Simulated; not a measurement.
# Ca_B-H (0) in a 216-atom cell of BN (F-43m), part 3 of 3

Aim: the structure, spin and electronic states of Ca_B-H in BN (F-43m) with charge 0. The model is a cell of 216 host atoms with 1 Ca put on a site of the host and 1 H added.

Plane-wave PAW DFT, LDA; relaxation and single points of a defect supercell.

So far. Step 3 (Single point): Under LDA at the zone centre alone, the highest filled state is spread over 8 of 217 atoms, and the lowest empty one, 3.70 eV above it, is spread over 172 of 217 atoms.

**4. A variation**

The first relaxation is repeated from undisplaced atoms, with a change in its input.

File q0.try0/input.yaml:

```yaml
crystal:
  lattice:
    - [10.7416844, 0.0, 0.0]
    - [0.0, 0.0, -10.7416844]
    - [0.0, 10.7416844, 0.0]
  atoms:
    - { symbol: B, position: [0.0, 0.0, 0.0] }
    - { symbol: B, position: [0.0, 0.16666667, 0.16666667] }
    - { symbol: B, position: [0.16666667, 0.0, 0.16666667] }
    - { symbol: B, position: [0.16666667, 0.16666667, 0.0] }
    - { symbol: "N", position: [0.08333333, 0.08333333, 0.25] }
    - { symbol: "N", position: [0.08333333, 0.25, 0.08333333] }
    - { symbol: "N", position: [0.25, 0.08333333, 0.08333333] }
    - { symbol: "N", position: [0.25, 0.25, 0.25] }
    - { symbol: B, position: [0.0, 0.0, 0.33333333] }
    - { symbol: B, position: [0.0, 0.16666667, 0.5] }
    - { symbol: B, position: [0.16666667, 0.0, 0.5] }
    - { symbol: B, position: [0.16666667, 0.16666667, 0.33333333] }
    - { symbol: "N", position: [0.08333333, 0.08333333, 0.58333333] }
    - { symbol: "N", position: [0.08333333, 0.25, 0.41666667] }
    - { symbol: "N", position: [0.25, 0.08333333, 0.41666667] }
    - { symbol: "N", position: [0.25, 0.25, 0.58333333] }
    - { symbol: B, position: [0.0, 0.0, 0.66666667] }
    - { symbol: B, position: [0.0, 0.16666667, 0.83333333] }
    - { symbol: B, position: [0.16666667, 0.0, 0.83333333] }
    - { symbol: B, position: [0.16666667, 0.16666667, 0.66666667] }
    - { symbol: "N", position: [0.08333333, 0.08333333, 0.91666667] }
    - { symbol: "N", position: [0.08333333, 0.25, 0.75] }
    - { symbol: "N", position: [0.25, 0.08333333, 0.75] }
    - { symbol: "N", position: [0.25, 0.25, 0.91666667] }
    - { symbol: B, position: [0.0, 0.33333333, 0.0] }
    - { symbol: B, position: [0.0, 0.5, 0.16666667] }
    - { symbol: B, position: [0.16666667, 0.33333333, 0.16666667] }
    - { symbol: B, position: [0.16666667, 0.5, 0.0] }
    - { symbol: "N", position: [0.08333333, 0.41666667, 0.25] }
    - { symbol: "N", position: [0.08333333, 0.58333333, 0.08333333] }
    - { symbol: "N", position: [0.25, 0.41666667, 0.08333333] }
    - { symbol: "N", position: [0.25, 0.58333333, 0.25] }
    - { symbol: B, position: [0.0, 0.33333333, 0.33333333] }
    - { symbol: B, position: [0.0, 0.5, 0.5] }
    - { symbol: B, position: [0.16666667, 0.33333333, 0.5] }
    - { symbol: B, position: [0.16666667, 0.5, 0.33333333] }
    - { symbol: "N", position: [0.08333333, 0.41666667, 0.58333333] }
    - { symbol: "N", position: [0.08333333, 0.58333333, 0.41666667] }
    - { symbol: "N", position: [0.25, 0.41666667, 0.41666667] }
    - { symbol: "N", position: [0.25, 0.58333333, 0.58333333] }
    - { symbol: B, position: [0.0, 0.33333333, 0.66666667] }
    - { symbol: B, position: [0.0, 0.5, 0.83333333] }
    - { symbol: B, position: [0.16666667, 0.33333333, 0.83333333] }
    - { symbol: B, position: [0.16666667, 0.5, 0.66666667] }
    - { symbol: "N", position: [0.08333333, 0.41666667, 0.91666667] }
    - { symbol: "N", position: [0.08333333, 0.58333333, 0.75] }
    - { symbol: "N", position: [0.25, 0.41666667, 0.75] }
    - { symbol: "N", position: [0.25, 0.58333333, 0.91666667] }
    - { symbol: B, position: [0.0, 0.66666667, 0.0] }
    - { symbol: B, position: [0.0, 0.83333333, 0.16666667] }
    - { symbol: B, position: [0.16666667, 0.66666667, 0.16666667] }
    - { symbol: B, position: [0.16666667, 0.83333333, 0.0] }
    - { symbol: "N", position: [0.08333333, 0.75, 0.25] }
    - { symbol: "N", position: [0.08333333, 0.91666667, 0.08333333] }
    - { symbol: "N", position: [0.25, 0.75, 0.08333333] }
    - { symbol: "N", position: [0.25, 0.91666667, 0.25] }
    - { symbol: B, position: [0.0, 0.66666667, 0.33333333] }
    - { symbol: B, position: [0.0, 0.83333333, 0.5] }
    - { symbol: B, position: [0.16666667, 0.66666667, 0.5] }
    - { symbol: B, position: [0.16666667, 0.83333333, 0.33333333] }
    - { symbol: "N", position: [0.08333333, 0.75, 0.58333333] }
    - { symbol: "N", position: [0.08333333, 0.91666667, 0.41666667] }
    - { symbol: "N", position: [0.25, 0.75, 0.41666667] }
    - { symbol: "N", position: [0.25, 0.91666667, 0.58333333] }
    - { symbol: B, position: [0.0, 0.66666667, 0.66666667] }
    - { symbol: B, position: [0.0, 0.83333333, 0.83333333] }
    - { symbol: B, position: [0.16666667, 0.66666667, 0.83333333] }
    - { symbol: B, position: [0.16666667, 0.83333333, 0.66666667] }
    - { symbol: "N", position: [0.08333333, 0.75, 0.91666667] }
    - { symbol: "N", position: [0.08333333, 0.91666667, 0.75] }
    - { symbol: "N", position: [0.25, 0.75, 0.75] }
    - { symbol: "N", position: [0.25, 0.91666667, 0.91666667] }
    - { symbol: B, position: [0.33333333, 0.0, 0.0] }
    - { symbol: B, position: [0.33333333, 0.16666667, 0.16666667] }
    - { symbol: B, position: [0.5, 0.0, 0.16666667] }
    - { symbol: B, position: [0.5, 0.16666667, 0.0] }
    - { symbol: "N", position: [0.41666667, 0.08333333, 0.25] }
    - { symbol: "N", position: [0.41666667, 0.25, 0.08333333] }
    - { symbol: "N", position: [0.58333333, 0.08333333, 0.08333333] }
    - { symbol: "N", position: [0.58333333, 0.25, 0.25] }
    - { symbol: B, position: [0.33333333, 0.0, 0.33333333] }
    - { symbol: B, position: [0.33333333, 0.16666667, 0.5] }
    - { symbol: B, position: [0.5, 0.0, 0.5] }
    - { symbol: B, position: [0.5, 0.16666667, 0.33333333] }
    - { symbol: "N", position: [0.41666667, 0.08333333, 0.58333333] }
    - { symbol: "N", position: [0.41666667, 0.25, 0.41666667] }
    - { symbol: "N", position: [0.58333333, 0.08333333, 0.41666667] }
    - { symbol: "N", position: [0.58333333, 0.25, 0.58333333] }
    - { symbol: B, position: [0.33333333, 0.0, 0.66666667] }
    - { symbol: B, position: [0.33333333, 0.16666667, 0.83333333] }
    - { symbol: B, position: [0.5, 0.0, 0.83333333] }
    - { symbol: B, position: [0.5, 0.16666667, 0.66666667] }
    - { symbol: "N", position: [0.41666667, 0.08333333, 0.91666667] }
    - { symbol: "N", position: [0.41666667, 0.25, 0.75] }
    - { symbol: "N", position: [0.58333333, 0.08333333, 0.75] }
    - { symbol: "N", position: [0.58333333, 0.25, 0.91666667] }
    - { symbol: B, position: [0.33333333, 0.33333333, 0.0] }
    - { symbol: B, position: [0.33333333, 0.5, 0.16666667] }
    - { symbol: B, position: [0.5, 0.33333333, 0.16666667] }
    - { symbol: B, position: [0.5, 0.5, 0.0] }
    - { symbol: "N", position: [0.41666667, 0.41666667, 0.25] }
    - { symbol: "N", position: [0.41666667, 0.58333333, 0.08333333] }
    - { symbol: "N", position: [0.58333333, 0.41666667, 0.08333333] }
    - { symbol: "N", position: [0.58333333, 0.58333333, 0.25] }
    - { symbol: B, position: [0.33333333, 0.33333333, 0.33333333] }
    - { symbol: B, position: [0.33333333, 0.5, 0.5] }
    - { symbol: B, position: [0.5, 0.33333333, 0.5] }
    - { symbol: B, position: [0.5, 0.5, 0.33333333] }
    - { symbol: "N", position: [0.41666667, 0.41666667, 0.58333333] }
    - { symbol: "N", position: [0.41666667, 0.58333333, 0.41666667] }
    - { symbol: "N", position: [0.58333333, 0.41666667, 0.41666667] }
    - { symbol: "N", position: [0.58333333, 0.58333333, 0.58333333] }
    - { symbol: B, position: [0.33333333, 0.33333333, 0.66666667] }
    - { symbol: B, position: [0.33333333, 0.5, 0.83333333] }
    - { symbol: B, position: [0.5, 0.33333333, 0.83333333] }
    - { symbol: Ca, position: [0.5, 0.5, 0.66666667] }
    - { symbol: "N", position: [0.41666667, 0.41666667, 0.91666667] }
    - { symbol: "N", position: [0.41666667, 0.58333333, 0.75] }
    - { symbol: "N", position: [0.58333333, 0.41666667, 0.75] }
    - { symbol: "N", position: [0.58333333, 0.58333333, 0.91666667] }
    - { symbol: B, position: [0.33333333, 0.66666667, 0.0] }
    - { symbol: B, position: [0.33333333, 0.83333333, 0.16666667] }
    - { symbol: B, position: [0.5, 0.66666667, 0.16666667] }
    - { symbol: B, position: [0.5, 0.83333333, 0.0] }
    - { symbol: "N", position: [0.41666667, 0.75, 0.25] }
    - { symbol: "N", position: [0.41666667, 0.91666667, 0.08333333] }
    - { symbol: "N", position: [0.58333333, 0.75, 0.08333333] }
    - { symbol: "N", position: [0.58333333, 0.91666667, 0.25] }
    - { symbol: B, position: [0.33333333, 0.66666667, 0.33333333] }
    - { symbol: B, position: [0.33333333, 0.83333333, 0.5] }
    - { symbol: B, position: [0.5, 0.66666667, 0.5] }
    - { symbol: B, position: [0.5, 0.83333333, 0.33333333] }
    - { symbol: "N", position: [0.41666667, 0.75, 0.58333333] }
    - { symbol: "N", position: [0.41666667, 0.91666667, 0.41666667] }
    - { symbol: "N", position: [0.58333333, 0.75, 0.41666667] }
    - { symbol: "N", position: [0.58333333, 0.91666667, 0.58333333] }
    - { symbol: B, position: [0.33333333, 0.66666667, 0.66666667] }
    - { symbol: B, position: [0.33333333, 0.83333333, 0.83333333] }
    - { symbol: B, position: [0.5, 0.66666667, 0.83333333] }
    - { symbol: B, position: [0.5, 0.83333333, 0.66666667] }
    - { symbol: "N", position: [0.41666667, 0.75, 0.91666667] }
    - { symbol: "N", position: [0.41666667, 0.91666667, 0.75] }
    - { symbol: "N", position: [0.58333333, 0.75, 0.75] }
    - { symbol: "N", position: [0.58333333, 0.91666667, 0.91666667] }
    - { symbol: B, position: [0.66666667, 0.0, 0.0] }
    - { symbol: B, position: [0.66666667, 0.16666667, 0.16666667] }
    - { symbol: B, position: [0.83333333, 0.0, 0.16666667] }
    - { symbol: B, position: [0.83333333, 0.16666667, 0.0] }
    - { symbol: "N", position: [0.75, 0.08333333, 0.25] }
    - { symbol: "N", position: [0.75, 0.25, 0.08333333] }
    - { symbol: "N", position: [0.91666667, 0.08333333, 0.08333333] }
    - { symbol: "N", position: [0.91666667, 0.25, 0.25] }
    - { symbol: B, position: [0.66666667, 0.0, 0.33333333] }
    - { symbol: B, position: [0.66666667, 0.16666667, 0.5] }
    - { symbol: B, position: [0.83333333, 0.0, 0.5] }
    - { symbol: B, position: [0.83333333, 0.16666667, 0.33333333] }
    - { symbol: "N", position: [0.75, 0.08333333, 0.58333333] }
    - { symbol: "N", position: [0.75, 0.25, 0.41666667] }
    - { symbol: "N", position: [0.91666667, 0.08333333, 0.41666667] }
    - { symbol: "N", position: [0.91666667, 0.25, 0.58333333] }
    - { symbol: B, position: [0.66666667, 0.0, 0.66666667] }
    - { symbol: B, position: [0.66666667, 0.16666667, 0.83333333] }
    - { symbol: B, position: [0.83333333, 0.0, 0.83333333] }
    - { symbol: B, position: [0.83333333, 0.16666667, 0.66666667] }
    - { symbol: "N", position: [0.75, 0.08333333, 0.91666667] }
    - { symbol: "N", position: [0.75, 0.25, 0.75] }
    - { symbol: "N", position: [0.91666667, 0.08333333, 0.75] }
    - { symbol: "N", position: [0.91666667, 0.25, 0.91666667] }
    - { symbol: B, position: [0.66666667, 0.33333333, 0.0] }
    - { symbol: B, position: [0.66666667, 0.5, 0.16666667] }
    - { symbol: B, position: [0.83333333, 0.33333333, 0.16666667] }
    - { symbol: B, position: [0.83333333, 0.5, 0.0] }
    - { symbol: "N", position: [0.75, 0.41666667, 0.25] }
    - { symbol: "N", position: [0.75, 0.58333333, 0.08333333] }
    - { symbol: "N", position: [0.91666667, 0.41666667, 0.08333333] }
    - { symbol: "N", position: [0.91666667, 0.58333333, 0.25] }
    - { symbol: B, position: [0.66666667, 0.33333333, 0.33333333] }
    - { symbol: B, position: [0.66666667, 0.5, 0.5] }
    - { symbol: B, position: [0.83333333, 0.33333333, 0.5] }
    - { symbol: B, position: [0.83333333, 0.5, 0.33333333] }
    - { symbol: "N", position: [0.75, 0.41666667, 0.58333333] }
    - { symbol: "N", position: [0.75, 0.58333333, 0.41666667] }
    - { symbol: "N", position: [0.91666667, 0.41666667, 0.41666667] }
    - { symbol: "N", position: [0.91666667, 0.58333333, 0.58333333] }
    - { symbol: B, position: [0.66666667, 0.33333333, 0.66666667] }
    - { symbol: B, position: [0.66666667, 0.5, 0.83333333] }
    - { symbol: B, position: [0.83333333, 0.33333333, 0.83333333] }
    - { symbol: B, position: [0.83333333, 0.5, 0.66666667] }
    - { symbol: "N", position: [0.75, 0.41666667, 0.91666667] }
    - { symbol: "N", position: [0.75, 0.58333333, 0.75] }
    - { symbol: "N", position: [0.91666667, 0.41666667, 0.75] }
    - { symbol: "N", position: [0.91666667, 0.58333333, 0.91666667] }
    - { symbol: B, position: [0.66666667, 0.66666667, 0.0] }
    - { symbol: B, position: [0.66666667, 0.83333333, 0.16666667] }
    - { symbol: B, position: [0.83333333, 0.66666667, 0.16666667] }
    - { symbol: B, position: [0.83333333, 0.83333333, 0.0] }
    - { symbol: "N", position: [0.75, 0.75, 0.25] }
    - { symbol: "N", position: [0.75, 0.91666667, 0.08333333] }
    - { symbol: "N", position: [0.91666667, 0.75, 0.08333333] }
    - { symbol: "N", position: [0.91666667, 0.91666667, 0.25] }
    - { symbol: B, position: [0.66666667, 0.66666667, 0.33333333] }
    - { symbol: B, position: [0.66666667, 0.83333333, 0.5] }
    - { symbol: B, position: [0.83333333, 0.66666667, 0.5] }
    - { symbol: B, position: [0.83333333, 0.83333333, 0.33333333] }
    - { symbol: "N", position: [0.75, 0.75, 0.58333333] }
    - { symbol: "N", position: [0.75, 0.91666667, 0.41666667] }
    - { symbol: "N", position: [0.91666667, 0.75, 0.41666667] }
    - { symbol: "N", position: [0.91666667, 0.91666667, 0.58333333] }
    - { symbol: B, position: [0.66666667, 0.66666667, 0.66666667] }
    - { symbol: B, position: [0.66666667, 0.83333333, 0.83333333] }
    - { symbol: B, position: [0.83333333, 0.66666667, 0.83333333] }
    - { symbol: B, position: [0.83333333, 0.83333333, 0.66666667] }
    - { symbol: "N", position: [0.75, 0.75, 0.91666667] }
    - { symbol: "N", position: [0.75, 0.91666667, 0.75] }
    - { symbol: "N", position: [0.91666667, 0.75, 0.75] }
    - { symbol: "N", position: [0.91666667, 0.91666667, 0.91666667] }
    - { symbol: H, position: [0.361693, 0.361693, 0.52836] }
  host:
    repeats: [3, 3, 3]
    atoms:
      - { symbol: B, position: [0.0, 0.0, 0.0] }
      - { symbol: B, position: [0.0, 0.5, 0.5] }
      # ... 6 more atoms of the perfect host
basis:
  ecutwfc: 420
  xc_grid: 2
hamiltonian:
  xc: lda
kpoints:
  mp_grid: { grid: [1, 1, 1] }
scf:
  occupations: { method: fermi_dirac, width: 0.01 }
  max_iter: 80
output:
  forces: true
  charged_corrections:
    epsilon: 4.61
    static_epsilon: 6.79
    defect_position: [0.5, 0.5, 0.666667]
relax:
  f_tol: 0.01
  max_steps: 40
  escape_saddle: false
```

Started as:

```sh
$ dft run input.yaml --threads 8 --pin off --max-ram 14131MiB --backend cpu --events-out ev --progress --plain --runs-dir out
```

The job ended after 74 s (8 threads of Arm Neoverse V2, shared host; peak memory 2.4 GiB).

The change under test: symmetric start. Keys that steer the run, such as step limits, occupations and the start, can differ too, as the input shows.

Step by step:

```csv
step,energy less that of the first step (eV),largest force component (eV/Å)
1,0.0000,13.2864
2,-12.4893,7.2372
3,-17.1346,1.3097
4,-17.3866,0.2638
5,-17.4295,0.1701
6,-17.4340,0.0619
7,-17.4346,0.0071
8,-17.4346,0.0071
```

The run keeps the 6 symmetry operations that it works with, so distortions that break them were not tested.

The atoms that moved most (Å):

```csv
atom,dx,dy,dz,length
N109,-0.300,-0.300,0.300,0.519
H217,-0.279,-0.279,0.279,0.483
N118,-0.192,0.213,-0.213,0.357
N119,0.213,0.213,0.192,0.357
N112,0.213,-0.192,-0.213,0.357
Ca116,-0.073,-0.073,0.073,0.126
B113,-0.078,0.034,0.078,0.116
B107,0.034,-0.078,0.078,0.116
```

With the change (symmetric start) the relaxation ends 0.000 eV above the first, level with it.

From the caveats of place-levels on the LDA run of this state at the zone centre alone, each cut to its opening words:

- charge 0: its only k-point is the zone centre, where a defect's energies can be off by tenths of an eV or more

The relaxation ends 80 meV an atom lower, with a largest force component of 0.0071 eV/Å.

**5. Outcome**

```json
{"charge": "0", "total moment": "none, the run has no spin polarisation", "energy gained in the first finished relaxation of this state as set up": "29.67 eV, from the start as set up", "largest displacement from the places given at the start": "0.52 Å", "atoms nearest to the centre": "Ca 0.13, N 1.91, N 1.91, N 1.91, N 2.07, B 2.59, B 2.59, B 2.59, B 2.60, B 2.60, B 2.60, B 2.60, B 2.60, B 2.60 Å", "highest filled state at the first k-point": "spread over 8 of 217 atoms", "lowest empty state at the first k-point": "3.70 eV above it, spread over 172 of 217 atoms"}
```

At charge 0 the cell relaxes by 29.67 eV from its start (a figure that depends in part on that start) in its first finished relaxation; after the last one (LDA) atoms stand up to 0.52 Å from the places given at the start; at the first k-point the highest filled state is spread over 8 of 217 atoms and the lowest empty one lies 3.70 eV above it. place-levels (LDA) holds charge 0 at 0 μB. The energy fell by 29.672 eV from the randomly displaced start; against the sites as typed, N109 ends farthest off, by 0.52 Å, once the mean shift is taken out. With the change (symmetric start) the relaxation ends 0.000 eV above the first, level with it. Keep in mind: LDA makes the gap too small and tends to spread out bound carriers.

[Logs are printed without paths, hosts, clocks, repeated set-up lines and the standing remarks that a program may print on its own settings, such as how far it seeks lower states.]

[Hosts, paths, dates, database ids (printed as entryN), source tags and the programs' standing remarks are cut or masked in the printed files.]

[A defect's name tells the site on which it was built; relaxed atoms can leave that site.]

[For some hosts the program warned that the k-mesh of the response run may be too coarse for force constants and the static dielectric constant; such warnings are not shown here.]
